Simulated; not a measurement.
# B_i (4-fold void) in BP (F-43m), charge +2, part 2 of 2

One charge state (+2) of a self-interstitial in BP (F-43m), run in a cell of 54 host atoms with 1 B put in.

Plane-wave PAW DFT, r2SCAN; relaxation and single points of a defect supercell at fixed charge in a uniform background.

So far: The starting structure; Relaxation, r2SCAN.

### Step 3. Single point

Level of this step: plane-wave PAW DFT, r2SCAN; single point of a charged defect supercell on the structure relaxed with r2SCAN; PAW set soft_1.

This run also reports how far each state near the gap is spread, and the spin density at the nuclei.

File qp2_M1.point/input.yaml:

```yaml
crystal:
  checkpoint: "../qp2_M1.relax.run"
  host: checkpoint
total_charge: 2
basis:
  ecutwfc: 500
  xc_grid: 2
hamiltonian:
  xc: r2scan
  pseudopotentials: { kind: paw, paw: { folder: soft_1 } }
kpoints:
  mp_grid: { grid: [2, 2, 2], shift: [0.5, 0.5, 0.5] }
magnetization:
  spin_polarized: true
  initial_magnetization: 1
  spin_locking: { lock_magnetization: hard }
scf:
  occupations: { method: fixed }
  max_iter: 100
output:
  forces: true
  eigenvalues: true
  charged_corrections:
    epsilon: 9.31
    static_epsilon: 9.42
    defect_position: [0.75, 0.083333, 0.75]
  eigenstates: { localisation: true }
  populations: true
  efg: {}
checkpoint:
  read: "../qp2_M1.relax.run"
  write: "../qp2_M1.point.run"
  compress: false
  write_wavefunctions: false
  write_every: 100000
```

The run is started by

```
$ dft run input.yaml --threads 4 --pin off --max-ram 7536MiB --backend cpu --events-out ev --progress --plain --runs-dir out
```

Numbers of over 12 decimals in the logs are rounded to 6 here.

The log of the run:

```text
[...]
crystal.checkpoint: the structure is that of <dir>, a `relax` run, at its step 8: its result, under r2scan at a charge of 2 e; 55 atoms read, 0 with a starting moment; crystal.structure_sha256 for this input is
[...]
Crystal: 55 atoms, lattice volume = 630.129 Å³
Basis set: ecut = 500 eV, 16049 PW (Γ), exchange–correlation on 144×144×144 points (8 copies of the dense FFT grid, shifted against one another)
Bands: 164, of which v1, the nominal top of the filled ones, is band 109 counted from 1 (108 counted from 0)
Symmetry: 1 space group operations
[...]
k-points: 4 of 8 (time reversal used)
[...]
Stability of the state it starts from, as read at its close in the collinear treatment: not read, because the mixer in use, unlike msr1, does not test its closes by its own steps (another_mixer); its run was given moments
Starting moments: Σ|m| = 1 μB on 55 of 55 sites; this step starts from the density that it was given
[...]
SCF iter   1: F=—  HF=-24920.829632 eV  |F-HF|=—  |Δ(HF+E_count)|=         —  Δρ=3.81e-7 (↑3.81e-7 ↓3.57e-7)  dr2=2.88e-9  dr2_τ=1.92e-11  dr2_m=5.98e-11  M=1.000 μB ∫|m|=1.179 μB  β_m=1.20  ethr=4.22e-12  ⟨swp⟩=4.0  Hψ=3064  notcnv=0
[...]
SCF iter   2: F=-24920.829632 eV  HF=-24920.829632 eV  |F-HF|=6.00e-10  |Δ(HF+E_count)|=  7.39e-10  Δρ=2.87e-7 (↑2.87e-7 ↓2.70e-7)  dr2=1.75e-9  dr2_τ=1.05e-11  dr2_m=9.73e-12  M=1.000 μB ∫|m|=1.179 μB  ethr=1.33e-12  ⟨swp⟩=2.5  Hψ=2121  notcnv=0
SCF 1 converged in 2 iterations: F = -24920.829632 eV  dr2 = 1.75e-9
[...]
this state was not tested for a lower state beside it, because the mixer in use, unlike msr1, does not test its closes by its own steps (another_mixer; see scf.mixing.algorithm and scf.lower_state_search)
SCF converged after 2 iterations
Magnetization: 1.0000 μB (109.0000 up, 108.0000 down)
Absolute magnetization: 1.1819 μB (∫|ρ↑−ρ↓|, with the PAW one-centre terms)
[...]
Per-site moments (μB) at R_I (Å): [(0.0048206, 0.806096), (0.00283171, 0.805984), (0.00997023, 0.798373), [... 52 left out ...]
Free energy (F): -24920.829632 eV
[...]
Internal energy: -24920.829632 eV  (E = F + TS)
E sigma→0 (E₀):  -24920.829632 eV
Fermi energy:    9.236879 (↑ 9.236879, ↓ 9.129938) eV
[...]
--- Forces (eV/Å), atoms counted from 1 ---
  atom   1  B      0.00033458    -0.00298767     0.00291664
  atom   2  P      0.00030811     0.00136226    -0.00146564
  [... 2 atoms left out ...]
  atom   5  B     -0.00198358     0.00815822     0.00918051
  [... 18 atoms left out ...]
  atom  24  P      0.00462327     0.00071616    -0.00048010
  [... 11 atoms left out ...]
  atom  36  P      0.00089302     0.00103818    -0.00367699
  atom  37  B     -0.00379575    -0.00025479     0.00027109
  [... 2 atoms left out ...]
  atom  40  P      0.00793193     0.00191696    -0.00035595
  atom  41  B     -0.00190383    -0.00744009    -0.00787192
  [... 5 atoms left out ...]
  atom  47  B      0.00486007    -0.00642294     0.00930932
  [... 4 atoms left out ...]
  atom  52  P     -0.01420913     0.00215090    -0.00652939
  [... 1 atom left out ...]
  atom  54  P      0.00240220     0.00287671    -0.00160123
  atom  55  B     -0.00196396    -0.00196610    -0.00337919
  max |Σ_I F_I| component: 2.54e-3 eV/Å
--- PAW observables at the nuclei: V_zz in 10²¹ V/m², potentials from the cell's mean, atoms counted from 1 ---
  [... 8 lines on atoms farther from the defect left out ...]
  atom   5  B  V_zz =    -0.733409   η = 0.3105   by run symmetry: allowed
            electrostatic potential = -324.940119 V   contact ρ = 485.010522 e/Å³   contact ρ_s (e/Å³): all electrons -0.040580, valence -0.035309
  [... 36 lines on atoms farther from the defect left out ...]
  atom  24  P  V_zz =    +2.263832   η = 0.2507   by run symmetry: allowed
[...]
atom  36  P  V_zz =    +2.199419   η = 0.4118   by run symmetry: allowed
[...]
atom  37  B  V_zz =    -0.115494   η = 0.4434   by run symmetry: allowed
[...]
atom  40  P  V_zz =    -6.316822   η = 0.3076   by run symmetry: allowed
[...]
atom  41  B  V_zz =    -0.692087   η = 0.1922   by run symmetry: allowed
[...]
atom  47  B  V_zz =    -0.735305   η = 0.3193   by run symmetry: allowed
[...]
atom  52  P  V_zz =    -6.367222   η = 0.2879   by run symmetry: allowed
[...]
atom  54  P  V_zz =    +2.260715   η = 0.2512   by run symmetry: allowed
[...]
atom  55  B  V_zz =    -1.291330   η = 0.0669   by run symmetry: allowed
[...]
--- Charged-cell corrections in eV (Makov–Payne, q = +2.000 e, ε = 9.310 of the electrons, 9.420 with the ions) ---
[...]
E_corr1          = +1.042146  (monopole, q²α_M/2εL)
  F Makov-Payne    = n/a  (the rows are of the electrons' constant alone; dft place-levels tells what screens the charge)
[...]
--- Band table (eV; the first three rows and the last of 8) ---
[...]
[... further k-points left out ...]
--- Löwdin populations: 55 sites ---
  site symbol       q [e]    m [muB]
     0      B      3.6160     0.0069
     1      P      4.2625     0.0053
  [... 2 atoms left out ...]
     4      B      3.4975     0.0025
  [... 18 atoms left out ...]
    23      P      4.2580     0.0353
  [... 11 atoms left out ...]
    35      P      4.2595     0.0340
    36      B      3.6232     0.0134
  [... 2 atoms left out ...]
    39      P      4.1345     0.0019
    40      B      3.5015     0.0013
  [... 5 atoms left out ...]
    46      B      3.4969     0.0025
  [... 4 atoms left out ...]
    51      P      4.1327     0.0029
  [... 1 atom left out ...]
    53      P      4.2582     0.0352
    54      B      3.1251     0.6321
  spilling = 0.008576 (of n_electrons = 217.000000)
```

The job ended after 53 s (4 threads of Intel Xeon Platinum 8375C at 2.90GHz (Ice Lake), shared host; peak memory 3 GiB; 3.1 min of CPU time).

States next to the filling edge at the first k-point, on the run's own zero (eigenstates.tsv). The participation number counts the atoms that a state is spread over, of 55; bands count from 0.

| spin | band | energy (eV) | occupation | participation | largest share on | share |
| --- | --- | --- | --- | --- | --- | --- |
| down | 102 | 7.833 | 1.00 | 46.0 | B15 | 0.03 |
| down | 103 | 8.121 | 1.00 | 53.1 | P12 | 0.03 |
| down | 104 | 8.157 | 1.00 | 50.8 | B31 | 0.03 |
| down | 105 | 8.346 | 1.00 | 51.6 | B33 | 0.03 |
| down | 106 | 9.044 | 1.00 | 52.3 | B31 | 0.03 |
| down | 107 | 9.130 | 1.00 | 52.0 | B31 | 0.03 |
| down | 108 | 9.828 | 0.00 | 10.4 | B55 | 0.28 |
| down | 109 | 10.302 | 0.00 | 18.1 | B55 | 0.16 |
| down | 110 | 10.868 | 0.00 | 32.4 | P22 | 0.07 |
| down | 111 | 10.912 | 0.00 | 38.2 | P40 | 0.09 |
| down | 112 | 11.344 | 0.00 | 50.0 | P16 | 0.03 |
| up | 103 | 8.056 | 1.00 | 49.2 | B55 | 0.05 |
| up | 104 | 8.148 | 1.00 | 50.7 | B31 | 0.03 |
| up | 105 | 8.328 | 1.00 | 52.2 | B33 | 0.03 |
| up | 106 | 8.534 | 1.00 | 12.6 | B55 | 0.26 |
| up | 107 | 9.118 | 1.00 | 52.0 | B55 | 0.03 |
| up | 108 | 9.121 | 1.00 | 52.1 | B31 | 0.03 |
| up | 109 | 9.918 | 0.00 | 16.4 | B55 | 0.17 |
| up | 110 | 10.824 | 0.00 | 30.4 | P22 | 0.08 |
| up | 111 | 10.884 | 0.00 | 37.4 | P40 | 0.09 |
| up | 112 | 11.313 | 0.00 | 50.3 | P16 | 0.03 |
| up | 113 | 11.421 | 0.00 | 47.6 | P52 | 0.03 |

Under r2SCAN at the first k-point of a 2×2×2 shifted mesh, the highest filled state is spin down, spread over 52 of 55 atoms, and the lowest empty one, 0.70 eV above it, is spin down, spread over 10 of 55 atoms.

Löwdin populations of the atoms near the centre, and their excess over far atoms of the same element, which can also hold differences between inequivalent host sites (the log counts sites from 0):

| atom | distance from the centre (Å) | electrons | excess |
| --- | --- | --- | --- |
| B55 | 0.82 | 3.125 | -0.490 |
| B5 | 1.92 | 3.498 | -0.118 |
| B47 | 1.93 | 3.497 | -0.119 |
| B41 | 1.93 | 3.502 | -0.114 |
| B37 | 2.02 | 3.623 | 0.008 |
| P54 | 2.30 | 4.258 | -0.007 |
| P36 | 2.31 | 4.260 | -0.006 |
| P24 | 2.31 | 4.258 | -0.007 |

The largest moments in the atoms' spheres: B55 0.28, P24 0.02, P54 0.02, P36 0.02, B45 0.01, B3 0.01 μB.

Contact couplings A = (2/3) μ0 ge μB gN μN ρs / (2S h), for each element's most abundant magnetic isotope:

| atom | isotope | distance from the centre (Å) | contact spin density (e/Å³) | A (MHz) |
| --- | --- | --- | --- | --- |
| B55 | 11B | 0.82 | 0.724 | 154.0 |
| P24 | 31P | 2.31 | 0.423 | 113.4 |
| P54 | 31P | 2.30 | 0.421 | 113.0 |
| P36 | 31P | 2.31 | 0.412 | 110.6 |
| P38 | 31P | 3.93 | 0.363 | 97.3 |
| P28 | 31P | 3.93 | 0.130 | 35.0 |
| P16 | 31P | 3.93 | 0.130 | 34.9 |
| P34 | 31P | 3.93 | 0.124 | 33.2 |
| B37 | 11B | 2.02 | 0.134 | 28.5 |
| P6 | 31P | 3.94 | 0.0917 | 24.6 |

From the caveats of place-levels on the r2SCAN run of this state at a 2×2×2 shifted mesh, each cut to its opening words:

- charge +2 (1 μB): it parts from the run at its places by a charge that spreads by about 1.6 Å along one vector (1.4 Å or more is wide), by its potential at epsilon 9.31, taken [...]
- charge +2 (1 μB): a band-filling correction moves a carrier to the host's band edge, which changes its energy by -0.191 eV
- charge +2 (1 μB): its alignment with the host at atomic sites is doubtful: the mean over the far sites moves by -0.0751 eV from their farther parts to their nearer, more than [...]
- charge +2 (1 μB): the far atoms show a dipole or second moment of the defect's charge, for which the correction takes or leaves out 0.344 eV: further moments aren't read, and [...]
- charge +2 (1 μB): flagged: stability check not made

### Step 4. Outcome

```json
{
  "charge": "+2",
  "total moment": "1.00 μB, locked in the input",
  "energy gained in the first finished relaxation of this state as set up": "2.40 eV, from the start as set up",
  "largest displacement from the places given at the start": "0.82 Å",
  "neighbours of B55": "B 1.85, B 1.85, B 1.85, P 2.00, P 2.00, P 2.00 Å",
  "highest filled state at the first k-point": "spin down, spread over 52 of 55 atoms",
  "lowest empty state at the first k-point": "0.70 eV above it, spin down, spread over 10 of 55 atoms"
}
```

**Reading.** At charge +2 the cell relaxes by 2.40 eV from its start (a figure that depends in part on that start) in its first finished relaxation; after the last one (r2SCAN) atoms stand up to 0.82 Å from the places given at the start; at the first k-point the highest filled state is spread over 52 of 55 atoms and the lowest empty one lies 0.70 eV above it. place-levels (r2SCAN) holds charge +2 at 1 μB, and puts (+3/+2) at 0.00 eV (with band filling) and (+2/+1) at 0.00 eV (with band filling) above the valence top, with a gap of 1.41 eV. The energy fell by 2.398 eV from the randomly displaced start; against the sites as typed, B55 ends farthest off, by 0.82 Å, once the mean shift is taken out. B55 ends 0.82 Å from where it was put, so the defect's name tells the start alone. Against a neutral run at the same places, place-levels reads the difference in charge as wide (1.65 Å where it is widest against the cell, wide from 1.36 Å); the carrier so read can be that of either run. Under r2SCAN at a 2×2×2 shifted mesh, the place-levels run that reads this state adds a band-filling term of -0.19 eV, which it does where it finds carriers beyond a band edge of the host. What this leaves open: r2SCAN makes the gap too small and tends to spread out bound carriers.

[Logs are printed without paths, hosts, clocks, repeated set-up lines and the standing remarks that a program may print on its own settings, such as how far it seeks lower states.]

[Hosts, paths, dates, database ids (printed as entryN), source tags and the programs' standing remarks are cut or masked in the printed files.]

[A defect's name tells the site on which it was built; relaxed atoms can leave that site.]

[For some hosts the program warned that the k-mesh of the response run may be too coarse for force constants and the static dielectric constant; such warnings are not shown here.]
